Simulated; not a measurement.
# Charge state −1 of O_N in AlN (F-43m)

Wanted: the geometry of O_N at charge −1 in AlN (F-43m), and the states that it brings. We take a cell of 54 host atoms with 1 N taken out and 1 O put in.

Main program and level: unnamed code; plane-wave PAW DFT, r2SCAN; relaxation and single points of a defect supercell at fixed charge in a uniform background.

## Step 1: The structure

The cell holds 54 atoms: 27 Al, 26 N and 1 O. Its edges and angles: a = 9.269 Å, b = 9.269 Å, c = 9.269 Å, α = 60.0°, β = 60.0°, γ = 60.0°. It derives from AlN (space group F-43m). Nearest the centre at fractional (0.417, 0.417, 0.417): O28 at 0.00 Å, Al29 at 1.89 Å, Al33 at 1.89 Å, Al45 at 1.89 Å, Al27 at 1.89 Å, N44 at 3.09 Å, N34 at 3.09 Å, N32 at 3.09 Å. The cell carries charge −1.

As a file:

```xyz
54
Lattice="0.0000 6.5542 6.5542 6.5542 0.0000 6.5542 6.5542 6.5542 0.0000" Properties=species:S:1:pos:R:3 pbc="T T T"
Al    0.0000    0.0000    0.0000
N     1.0924    1.0924    1.0924
Al    2.1847    2.1847    0.0000
N     3.2771    3.2771    1.0924
Al    4.3695    4.3695    0.0000
N     5.4618    5.4618    1.0924
Al    2.1847    0.0000    2.1847
N     3.2771    1.0924    3.2771
Al    4.3695    2.1847    2.1847
N     5.4618    3.2771    3.2771
Al    6.5542    4.3695    2.1847
N     7.6466    5.4618    3.2771
Al    4.3695    0.0000    4.3695
N     5.4618    1.0924    5.4618
Al    6.5542    2.1847    4.3695
N     7.6466    3.2771    5.4618
Al    8.7389    4.3695    4.3695
N     9.8313    5.4618    5.4618
Al    0.0000    2.1847    2.1847
N     1.0924    3.2771    3.2771
Al    2.1847    4.3695    2.1847
N     3.2771    5.4618    3.2771
Al    4.3695    6.5542    2.1847
N     5.4618    7.6466    3.2771
Al    2.1847    2.1847    4.3695
N     3.2771    3.2771    5.4618
Al    4.3695    4.3695    4.3695
O     5.4618    5.4618    5.4618
Al    6.5542    6.5542    4.3695
N     7.6466    7.6466    5.4618
Al    4.3695    2.1847    6.5542
N     5.4618    3.2771    7.6466
Al    6.5542    4.3695    6.5542
N     7.6466    5.4618    7.6466
Al    8.7389    6.5542    6.5542
N     9.8313    7.6466    7.6466
Al    0.0000    4.3695    4.3695
N     1.0924    5.4618    5.4618
Al    2.1847    6.5542    4.3695
N     3.2771    7.6466    5.4618
Al    4.3695    8.7389    4.3695
N     5.4618    9.8313    5.4618
Al    2.1847    4.3695    6.5542
N     3.2771    5.4618    7.6466
Al    4.3695    6.5542    6.5542
N     5.4618    7.6466    7.6466
Al    6.5542    8.7389    6.5542
N     7.6466    9.8313    7.6466
Al    4.3695    4.3695    8.7389
N     5.4618    5.4618    9.8313
Al    6.5542    6.5542    8.7389
N     7.6466    7.6466    9.8313
Al    8.7389    8.7389    8.7389
N     9.8313    9.8313    9.8313
```

Known beforehand: the electronic dielectric constant, 4.64, and the static one, 8.51, computed on the host (DFPT, PBEsol, on the r2SCAN cell), and a cell off the functional's own equilibrium shifts the ionic part.

The cell's shortest repeat is 9.3 Å.

Spin is on, and the cell's moment is fixed at 2 μB.

## Step 2: Geometry, r2SCAN

Each atom starts 0.05 Å or so off its site in a random direction: a symmetric start keeps its symmetry, and would miss off-centre moves and Jahn–Teller distortions. Forces are taken at one point at (¼, ¼, ¼). The cell holds 1 electron more than the neutral one, with a uniform background that keeps it neutral on the whole. The moment is locked at 2 μB to get this spin state; other moments, where tried, are runs of their own.

qm1_M2.relax/input.yaml

```yaml
crystal:
  lattice:
    - [0.0, 2.18472995, 2.18472995]
    - [2.18472995, 0.0, 2.18472995]
    - [2.18472995, 2.18472995, 0.0]
  atoms:
    - { symbol: Al, position: [0.0, 0.0, 0.0] }
    - { symbol: "N", position: [0.25, 0.25, 0.25] }
  supercell: [3, 3, 3]
  defects: [{ substitution: { at: 27, symbol: O } }]
total_charge: -1
basis:
  ecutwfc: 500
  xc_grid: 2
hamiltonian:
  xc: r2scan
  pseudopotentials: { kind: paw, paw: { folder: soft_1 } }
kpoints:
  mp_grid: { grid: [1, 1, 1], shift: [0.25, 0.25, 0.25] }
magnetization:
  spin_polarized: true
  initial_magnetization: 2
  spin_locking: { lock_magnetization: hard }
scf:
  occupations: { method: fixed }
  max_iter: 80
output:
  forces: true
  charged_corrections: { epsilon: 4.64, static_epsilon: 8.51 }
relax:
  f_tol: 0.02
  max_steps: 80
  random_displacement: { amplitude: 0.05, seed: 6789 }
checkpoint:
  write: "../qm1_M2.relax.run"
  compress: false
  write_wavefunctions: true
  write_every: 100000
```

The run is started by

```sh
dft run input.yaml --threads 4 --pin off --max-ram 7536MiB --backend cpu --events-out ev --progress --plain --runs-dir out
```

Numbers of over 12 decimals in the logs are rounded to 6 here.

Output:

```text
[... repeated set-up lines and file paths are left out, and long positions are rounded to six places ...]
Warning: This run holds its total moment fixed (magnetization.spin_locking.lock_magnetization: hard) and mixes its density by anderson or broyden (scf.mixing.algorithm, typed or taken by auto). [...]
Engine: dft, aarch64-unknown-linux-gnu
Pseudopotentials: kind: paw
Pseudopotential: Al, paw, valence charge 3, recommended cutoff 500 eV (meta_gga), soft_1/Al.paw
Pseudopotential: N, paw, valence charge 5, recommended cutoff 500 eV (meta_gga), soft_1/N.paw
Pseudopotential: O, paw, valence charge 6, recommended cutoff 500 eV (meta_gga), soft_1/O.paw
Functional definition: r2SCAN
  parameter k0 = 0.174
  parameter k1 = 0.065
  parameter a1 = 4.9479
  exchange = r2scan_x(k0 = k0, k1 = k1, a1 = a1)
  correlation = r2scan_c
Crystal: 54 atoms, lattice volume = 563.102 Å³
Basis set: ecut = 500 eV, 14331 PW (Γ), exchange–correlation on 144×144×144 points (8 copies of the dense FFT grid, shifted against one another)
Bands: 164, of which v1, the nominal top of the filled ones, is band 109 counted from 1 (108 counted from 0)
Symmetry: 1 space group operations
k-points: 1
Non-local potential: Al, projectors of the file, l = 0: 2, l = 1: 2, l = 2: 1
Non-local potential: N, projectors of the file, l = 0: 2, l = 1: 2, l = 2: 1
Non-local potential: O, projectors of the file, l = 0: 2, l = 1: 2, l = 2: 1
PAW form: soft (Blöchl's): semilocal exchange-correlation on the pseudo side does not see the compensation charge
PAW frozen core: Al, regenerated for the run's functional (the file was generated under x = pbe(κ = 0.804, μ = 0.219515), c = pbe(β = 0.066725))
PAW frozen core: N, regenerated for the run's functional (the file was generated under x = pbe(κ = 0.804, μ = 0.219515), c = pbe(β = 0.066725))
PAW frozen core: O, regenerated for the run's functional (the file was generated under x = pbe(κ = 0.804, μ = 0.219515), c = pbe(β = 0.066725))
PAW one-centre angular grid: Al, 302 points (default); XC on 160 Gauss nodes
PAW one-centre angular grid: N, 302 points (default); XC on 160 Gauss nodes
PAW one-centre angular grid: O, 302 points (default); XC on 160 Gauss nodes
Initial density: superposition of atomic densities (chi_scale 0.1, normalization cell, long waves kept (reshape's long-wave potential 0.15 eV rms))
Starting moments: Σ|m| = 2 μB on 54 of 54 sites
Initial wavefunctions: pseudopotential atomic-orbital guess
Functional: x = r2scan, c = r2scan; τ floored in thin density (d = 2e-4 eV/Å³)
SCF iter   1: F=—  HF=-25261.125115 eV  |F-HF|=—  |Δ(HF+E_count)|=         —  Δρ=6.68e-2 (↑6.49e-2 ↓6.68e-2)  dr2=1.27e2  dr2_τ=3.60e0  dr2_m=1.92e-2  M=2.000 μB ∫|m|=2.000 μB  β_m=1.20  ethr=3.10e-3  ⟨swp⟩=5.0  Hψ=1064  notcnv=0  defer=104
preconditioner: auto → Resta (q_TF=auto, 2.329 Å⁻¹)  ε∞=3.3  [insulator: Δε(μ)=0.106 eV  Ē_g=15.353 eV  n_scr=112 (ndim 8)  ℏωp=23.1 eV  f_vac=0.000  ε∞_Penn≈3.3]
spin=Collinear: Resta preconditioning applied to the charge; magnetization (m = ρ↑ − ρ↓) channel mixes plain (no charge-response kernel on spin).
SCF iter   2: F=—  HF=-25236.902952 eV  |F-HF|=—  |Δ(HF+E_count)|=    2.42e1  Δρ=3.41e-2 (↑3.40e-2 ↓3.41e-2)  dr2=3.43e1  dr2_τ=2.75e-1  dr2_m=3.53e-3  M=2.000 μB ∫|m|=2.071 μB  β_m=1.20  ethr=3.10e-3  ⟨swp⟩=3.0  Hψ=578  notcnv=0  defer=104  κ⁻¹=1.0e0(r=1)
SCF iter   3: F=—  HF=-25232.848397 eV  |F-HF|=—  |Δ(HF+E_count)|=    4.05e0  Δρ=1.78e-2 (↑1.78e-2 ↓1.75e-2)  dr2=4.25e0  dr2_τ=4.70e-2  dr2_m=5.91e-3  M=2.000 μB ∫|m|=2.143 μB  β_m=1.20  ethr=3.10e-3  ⟨swp⟩=3.0  Hψ=517  notcnv=0  defer=104  κ⁻¹=6.1e-2(r=2)
SCF iter   4: F=—  HF=-25233.318764 eV  |F-HF|=—  |Δ(HF+E_count)|=   4.70e-1  Δρ=1.19e-2 (↑1.19e-2 ↓1.18e-2)  dr2=1.71e0  dr2_τ=2.26e-2  dr2_m=1.30e-3  M=2.000 μB ∫|m|=2.147 μB  β_m=1.20  ethr=1.95e-3  ⟨swp⟩=2.0  Hψ=352  notcnv=0  defer=104  κ⁻¹=6.2e-3(r=3)
SCF iter   5: F=—  HF=-25233.437698 eV  |F-HF|=—  |Δ(HF+E_count)|=   1.19e-1  Δρ=2.58e-3 (↑2.02e-3 ↓2.58e-3)  dr2=1.16e-1  dr2_τ=1.30e-3  dr2_m=3.61e-3  M=2.000 μB ∫|m|=2.147 μB  β_m=1.20  ethr=7.83e-4  ⟨swp⟩=2.5  Hψ=431  notcnv=0  defer=105  κ⁻¹=6.4e-4(r=4)
SCF iter   6: F=—  HF=-25233.484155 eV  |F-HF|=—  |Δ(HF+E_count)|=   4.65e-2  Δρ=1.17e-3 (↑1.17e-3 ↓1.05e-3)  dr2=3.75e-2  dr2_τ=2.12e-4  dr2_m=3.46e-4  M=2.000 μB ∫|m|=2.128 μB  β_m=1.20  ethr=5.34e-5  ⟨swp⟩=3.5  Hψ=459  notcnv=0  defer=106  κ⁻¹=1.9e-4(r=5)
SCF iter   7: F=—  HF=-25233.488100 eV  |F-HF|=—  |Δ(HF+E_count)|=   3.94e-3  Δρ=8.11e-4 (↑8.11e-4 ↓7.73e-4)  dr2=2.15e-2  dr2_τ=8.33e-5  dr2_m=2.57e-5  M=2.000 μB ∫|m|=2.134 μB  β_m=1.20  ethr=1.72e-5  ⟨swp⟩=2.5  Hψ=453  notcnv=0  defer=106  κ⁻¹=4.8e-5(r=6)
SCF iter   8: F=—  HF=-25233.488663 eV  |F-HF|=—  |Δ(HF+E_count)|=   5.63e-4  Δρ=3.39e-4 (↑2.70e-4 ↓3.39e-4)  dr2=2.10e-3  dr2_τ=1.45e-5  dr2_m=1.44e-4  M=2.000 μB ∫|m|=2.132 μB  β_m=1.20  ethr=9.85e-6  ⟨swp⟩=3.5  Hψ=457  notcnv=0  defer=106  κ⁻¹=1.7e-5(r=7)
SCF iter   9: F=—  HF=-25233.489807 eV  |F-HF|=—  |Δ(HF+E_count)|=   1.14e-3  Δρ=1.93e-4 (↑1.93e-4 ↓1.58e-4)  dr2=1.23e-3  dr2_τ=3.71e-6  dr2_m=3.99e-5  M=2.000 μB ∫|m|=2.131 μB  β_m=1.20  ethr=9.62e-7  ⟨swp⟩=2.5  Hψ=487  notcnv=0  defer=106  κ⁻¹=6.3e-6(r=8)
SCF iter  10: F=—  HF=-25233.489823 eV  |F-HF|=—  |Δ(HF+E_count)|=   1.62e-5  Δρ=1.33e-4 (↑1.33e-4 ↓1.17e-4)  dr2=5.23e-4  dr2_τ=2.02e-6  dr2_m=6.58e-6  M=2.000 μB ∫|m|=2.131 μB  β_m=1.20  ethr=5.65e-7  ⟨swp⟩=2.0  Hψ=398  notcnv=0  defer=106  κ⁻¹=5.0e-6(r=8)
SCF iter  11: F=—  HF=-25233.489851 eV  |F-HF|=—  |Δ(HF+E_count)|=   2.79e-5  Δρ=7.05e-5 (↑7.05e-5 ↓5.74e-5)  dr2=8.86e-5  dr2_τ=5.69e-7  dr2_m=3.56e-6  M=2.000 μB ∫|m|=2.131 μB  β_m=1.20  ethr=2.40e-7  ⟨swp⟩=2.0  Hψ=396  notcnv=0  defer=106  κ⁻¹=1.5e-5(r=8)
SCF iter  12: F=—  HF=-25233.489893 eV  |F-HF|=—  |Δ(HF+E_count)|=   4.26e-5  Δρ=4.70e-5 (↑4.70e-5 ↓2.88e-5)  dr2=4.59e-5  dr2_τ=1.66e-7  dr2_m=2.10e-6  M=2.000 μB ∫|m|=2.131 μB  β_m=1.20  ethr=4.06e-8  ⟨swp⟩=2.0  Hψ=381  notcnv=0  defer=106  κ⁻¹=9.1e-6(r=8)
SCF iter  13: F=—  HF=-25233.489912 eV  |F-HF|=—  |Δ(HF+E_count)|=   1.87e-5  Δρ=2.39e-5 (↑2.39e-5 ↓1.56e-5)  dr2=1.03e-5  dr2_τ=5.80e-8  dr2_m=5.88e-7  M=2.000 μB ∫|m|=2.131 μB  β_m=1.20  ethr=2.10e-8  ⟨swp⟩=2.0  Hψ=448  notcnv=0  defer=106  κ⁻¹=7.9e-5(r=8)
SCF iter  14: F=—  HF=-25233.489919 eV  |F-HF|=—  |Δ(HF+E_count)|=   7.24e-6  Δρ=1.75e-5 (↑1.75e-5 ↓1.24e-5)  dr2=5.42e-6  dr2_τ=4.12e-8  dr2_m=1.63e-7  M=2.000 μB ∫|m|=2.131 μB  β_m=1.20  ethr=4.59e-9  ⟨swp⟩=3.5  Hψ=774  notcnv=0  κ⁻¹=2.9e-5(r=8)
[...]
relax step   3: F+E_penalty+E_count = -25234.94063223 eV  Δ(F+E_penalty+E_count) = -2.799e-1 eV  max|allowed force component| = 1.821e0 eV/Å  Δτ_max = 0.2000 Å  (8 SCF iters, dr2 threshold 1.00e-4 eV, accepted)
relax step   4: F+E_penalty+E_count = -25235.33277022 eV  Δ(F+E_penalty+E_count) = -3.921e-1 eV  max|allowed force component| = 4.853e-1 eV/Å  Δτ_max = 0.1263 Å  (7 SCF iters, dr2 threshold 1.00e-4 eV, accepted)
relax step   5: F+E_penalty+E_count = -25235.38649723 eV  Δ(F+E_penalty+E_count) = -5.373e-2 eV  max|allowed force component| = 2.260e-1 eV/Å  Δτ_max = 0.0340 Å  (7 SCF iters, dr2 threshold 1.67e-5 eV, accepted)
relax step   6: F+E_penalty+E_count = -25235.39344787 eV  Δ(F+E_penalty+E_count) = -6.951e-3 eV  max|allowed force component| = 1.276e-1 eV/Å  Δτ_max = 0.0100 Å  (7 SCF iters, dr2 threshold 3.63e-6 eV, accepted)
relax step   7: F+E_penalty+E_count = -25235.39527235 eV  Δ(F+E_penalty+E_count) = -1.824e-3 eV  max|allowed force component| = 5.611e-2 eV/Å  Δτ_max = 0.0068 Å  (6 SCF iters, dr2 threshold 3.53e-6 eV, accepted)
relax step   8: F+E_penalty+E_count = -25235.39564733 eV  Δ(F+E_penalty+E_count) = -3.750e-4 eV  max|allowed force component| = 9.735e-3 eV/Å  Δτ_max = 0.0064 Å  (6 SCF iters, dr2 threshold 6.09e-7 eV, accepted)
iter 1 solved again at ethr=5.35e-11 eV; its pass at ethr=3.10e-3 eV (dr2=1.17e-7 eV) is discarded
SCF iter   1: F=—  HF=-25235.395647 eV  |F-HF|=—  |Δ(HF+E_count)|=         —  Δρ=2.66e-6 (↑2.66e-6 ↓2.59e-6)  dr2=1.16e-7  dr2_τ=1.14e-9  dr2_m=6.85e-10  M=2.000 μB ∫|m|=2.129 μB  β_m=1.20  ethr=5.35e-11  ⟨swp⟩=1.0  Hψ=772  notcnv=0  defer=102
SCF iter   2: F=-25235.395647 eV  HF=-25235.395647 eV  |F-HF|=1.71e-8  |Δ(HF+E_count)|=   1.85e-8  Δρ=1.89e-6 (↑1.89e-6 ↓1.86e-6)  dr2=6.15e-8  dr2_τ=5.83e-10  dr2_m=2.95e-11  M=2.000 μB ∫|m|=2.129 μB  ethr=4.59e-11  ⟨swp⟩=2.0  Hψ=717  notcnv=0
SCF 9 converged in 2 iterations: F = -25235.395647 eV  dr2 = 6.15e-8
relax step   9: F+E_penalty+E_count = -25235.39564735 eV  Δ(F+E_penalty+E_count) = -1.862e-8 eV  max|allowed force component| = 9.739e-3 eV/Å  Δτ_max = 0.0000 Å  (2 SCF iters, accepted)
NSCF: frozen V_eff on 1 k-points
the band table was solved once a step of the walk had ended and its energy, with any forces and stress, was formed, with the checks that follow a solve (1919 applications of the Hamiltonian). They found nothing against the state; [...]
iter 1 solved again at ethr=2.82e-11 eV; its pass at ethr=3.10e-3 eV (dr2=6.15e-8 eV) is discarded
SCF iter   1: F=—  HF=-25235.395647 eV  |F-HF|=—  |Δ(HF+E_count)|=         —  Δρ=1.89e-6 (↑1.89e-6 ↓1.86e-6)  dr2=6.14e-8  dr2_τ=5.83e-10  dr2_m=3.00e-11  M=2.000 μB ∫|m|=2.129 μB  β_m=1.20  ethr=2.82e-11  ⟨swp⟩=1.0  Hψ=914  notcnv=0
SCF iter   2: F=-25235.395647 eV  HF=-25235.395647 eV  |F-HF|=1.29e-8  |Δ(HF+E_count)|=   1.15e-8  Δρ=1.40e-6 (↑1.40e-6 ↓1.40e-6)  dr2=3.45e-8  dr2_τ=3.18e-10  dr2_m=1.72e-12  M=2.000 μB ∫|m|=2.129 μB  ethr=2.82e-11  ⟨swp⟩=2.5  Hψ=555  notcnv=0
SCF 10 converged in 2 iterations: F = -25235.395647 eV  dr2 = 3.45e-8
NSCF: frozen V_eff on 1 k-points
the band table was solved once a step of the walk had ended and its energy, with any forces and stress, was formed, with the checks that follow a solve (1271 applications of the Hamiltonian). They found nothing against the state; [...]
SCF converged after 2 iterations
Stability not checked: this state was not tested for a lower state beside it, because the mixer in use, unlike msr1, does not test its closes by its own steps (another_mixer; see scf.mixing.algorithm and scf.lower_state_search)
Magnetization: 2.0000 μB (110.0000 up, 108.0000 down)
Absolute magnetization: 2.1319 μB (∫|ρ↑−ρ↓|, with the PAW one-centre terms)
Spin contamination: 0.0077 ħ² per cell (⟨S²⟩ above its minimum at these occupations)
Per-site moments (μB) at R_I (Å): [(0.000769727, 0.779759), (0.00391208, 0.774155), (0.00367503, 0.776075), [... 51 left out ...]
Free energy (F): -25235.395647 eV
Harris-Foulkes:  -25235.395647 eV  (|F-HF|=1.29e-8)
Internal energy: -25235.395647 eV  (E = F + TS)
E sigma→0 (E₀):  -25235.395647 eV
Fermi energy:    10.853279 (↑ 10.853279, ↓ 6.747689) eV
--- Per-component energies (eV) ---
  E_band       = 308.908199
  E_kinetic    = 4325.535036
  E_local      = -5859.520387  (includes V_loc(G=0)·N_el)
  E_nonlocal   = 1194.724360
  E_hartree    = 2190.972389
  E_xc         = -2622.005854
  E_vxc        = -3216.264279  (∫ρ·V_xc dr)
  E_paw        = -16371.006031  (= ΣΔE_a)
  E_vpaw       = -690.004225  (= ΣTr[D̂ρ^β])
  E_aug_tail   = 0.000091  (compensation charges beyond the density's cutoff)
  E_vtau       = 172.493306  (kinetic-family band-sum trace: ∫τ·v_τ [+ j·A + Jᵃ·Aᵃ] dr)
  E_ewald      = -8091.671708
  E_core_change = -2.423545  (= ΣΔE_core)
  E_smearing   = -0.000000  (= −TS)
  E_closure    = 0.000000  (closes the sum)
  E_deformation_potential = -17.178557  (in the stress; not in F)
  Σ components = -25235.395647   (vs F -25235.395647, Δ=0.00e0)
--- Forces (eV/Å), atoms counted from 1 ---
  atom   1  Al     0.00188317    -0.00369501    -0.00284367
  atom   2  N      0.00027281     0.00045856     0.00063439
  [... 13 atoms left out ...]
  atom  16  N      0.00469883    -0.00288405    -0.00125089
  [... 10 atoms left out ...]
  atom  27  Al    -0.00558206     0.00389196     0.00042233
  atom  28  O      0.00659658    -0.00013129    -0.00369676
  atom  29  Al    -0.00173655    -0.00122419     0.01002370
  atom  30  N     -0.00110760     0.00026445     0.00084252
  [... 1 atom left out ...]
  atom  32  N     -0.00064437     0.00145215     0.00310638
  atom  33  Al     0.00180982     0.00792892     0.00304898
  atom  34  N     -0.00323841    -0.00169366    -0.00103811
  [... 10 atoms left out ...]
  atom  45  Al    -0.00078614     0.00402379     0.00287316
  atom  46  N      0.00094691    -0.00098447     0.00092042
  [... 8 atoms left out ...]
  max |Σ_I F_I| component: 1.54e-2 eV/Å
--- Charged-cell corrections in eV (Makov–Payne, q = -1.000 e, ε = 8.510) ---
  F (periodic)     = -25235.395647  (uncorrected; the corrections below are reported, never added to it)
  E_corr1          = +0.295917  (monopole, q²α_M/2εL)
  F Makov-Payne    = -25235.099731  (F + E_corr1; no measured alignment; for a localised charge, not one spread in a band: unchecked)
  no potential alignment in this run, which stands beside a crystal: run the host's input off dft write-host-input, and read the two finished runs by dft place-levels (neither reads a slab, a wire or a sheet, whose cell leaves a vacuum)
--- Band table (eV) ---
  k-point 0 ↑: bands = ["-13.3087", "-8.8829", "-8.1615", "-7.8044", [... 156 left out ...] "18.5110", "18.5782", "18.6496", "18.6753"]
  k-point 0 ↓: bands = ["-13.1645", "-8.8495", "-8.1271", "-7.7729", [... 156 left out ...] "18.5998", "18.7687", "18.7781", "18.8609"]
--- Relaxed structure (9 steps of the walk, 9 accepted, 0 SCFs on fresh bases) ---
  F+E_penalty+E_count = -25235.39564735 eV   max|allowed force component| = 9.739e-3 eV/Å
  atoms:
    - { symbol: Al, position: [-0.000720, -0.000797, 0.000396] }
    - { symbol: N, position: [0.083579, 0.082224, 0.083422] }
    [... 13 atoms left out ...]
    - { symbol: N, position: [0.090121, 0.745866, 0.415628] }
    [... 10 atoms left out ...]
    - { symbol: Al, position: [0.328377, 0.330155, 0.331349] }
    - { symbol: O, position: [0.400107, 0.416107, 0.417325] }
    - { symbol: Al, position: [0.345533, 0.324999, 0.668578] }
    - { symbol: N, position: [0.412422, 0.421338, 0.754221] }
    [... 1 atom left out ...]
    - { symbol: N, position: [0.413430, 0.752146, 0.079838] }
    - { symbol: Al, position: [0.345581, 0.667275, 0.326247] }
    - { symbol: N, position: [0.412450, 0.752939, 0.422610] }
    [... 10 atoms left out ...]
    - { symbol: Al, position: [0.664407, 0.339805, 0.340969] }
    - { symbol: N, position: [0.759698, 0.416412, 0.417667] }
    [... 8 atoms left out ...]
```

Elapsed: 2.8 min, on 4 threads of Arm Neoverse V1, shared host; peak memory 1.8 GiB; 11 min of CPU time.

Relaxation path:

```tsv
step	energy less that of the first step (eV)	largest force component (eV/Å)
1	0.0000	1.9987
2	-1.1708	1.3305
3	-1.4507	1.8208
4	-1.8428	0.4853
5	-1.8966	0.2260
6	-1.9035	0.1276
7	-1.9054	0.0561
8	-1.9057	0.0097
9	-1.9057	0.0097
```

The atoms that moved most (Å, from the sites as typed, ahead of the random displacement, the mean shift of all atoms taken out):

```tsv
atom	dx	dy	dz	length
O28	0.003	-0.108	-0.108	0.152
Al45	0.095	0.032	0.032	0.105
Al33	-0.040	0.030	0.089	0.102
Al29	-0.039	0.089	0.030	0.102
N46	0.008	0.067	0.066	0.094
Al27	-0.031	-0.049	-0.049	0.076
Al41	0.035	-0.048	0.045	0.075
Al47	-0.046	-0.042	-0.041	0.074
```

The largest force component ends at 0.0097 eV/Å, within the tolerance of 0.02 eV/Å. The energy fell by 1.91 eV, counted from the randomly displaced start.

Neighbours of O28 at the end:

```tsv
atom	distance (Å)
Al27	1.846
Al33	1.916
Al29	1.917
Al45	2.009
N10	2.927
N16	2.969
N12	2.969
N22	3.001
N26	3.001
```

[end of part 1 of 2]

[Logs are printed without paths, hosts, clocks, repeated set-up lines and the standing remarks that a program may print on its own settings, such as how far it seeks lower states.]

[Hosts, paths, dates, database ids (printed as entryN), source tags and the programs' standing remarks are cut or masked in the printed files.]

[A defect's name tells the site on which it was built; relaxed atoms can leave that site.]

[For some hosts the program warned that the k-mesh of the response run may be too coarse for force constants and the static dielectric constant; such warnings are not shown here.]
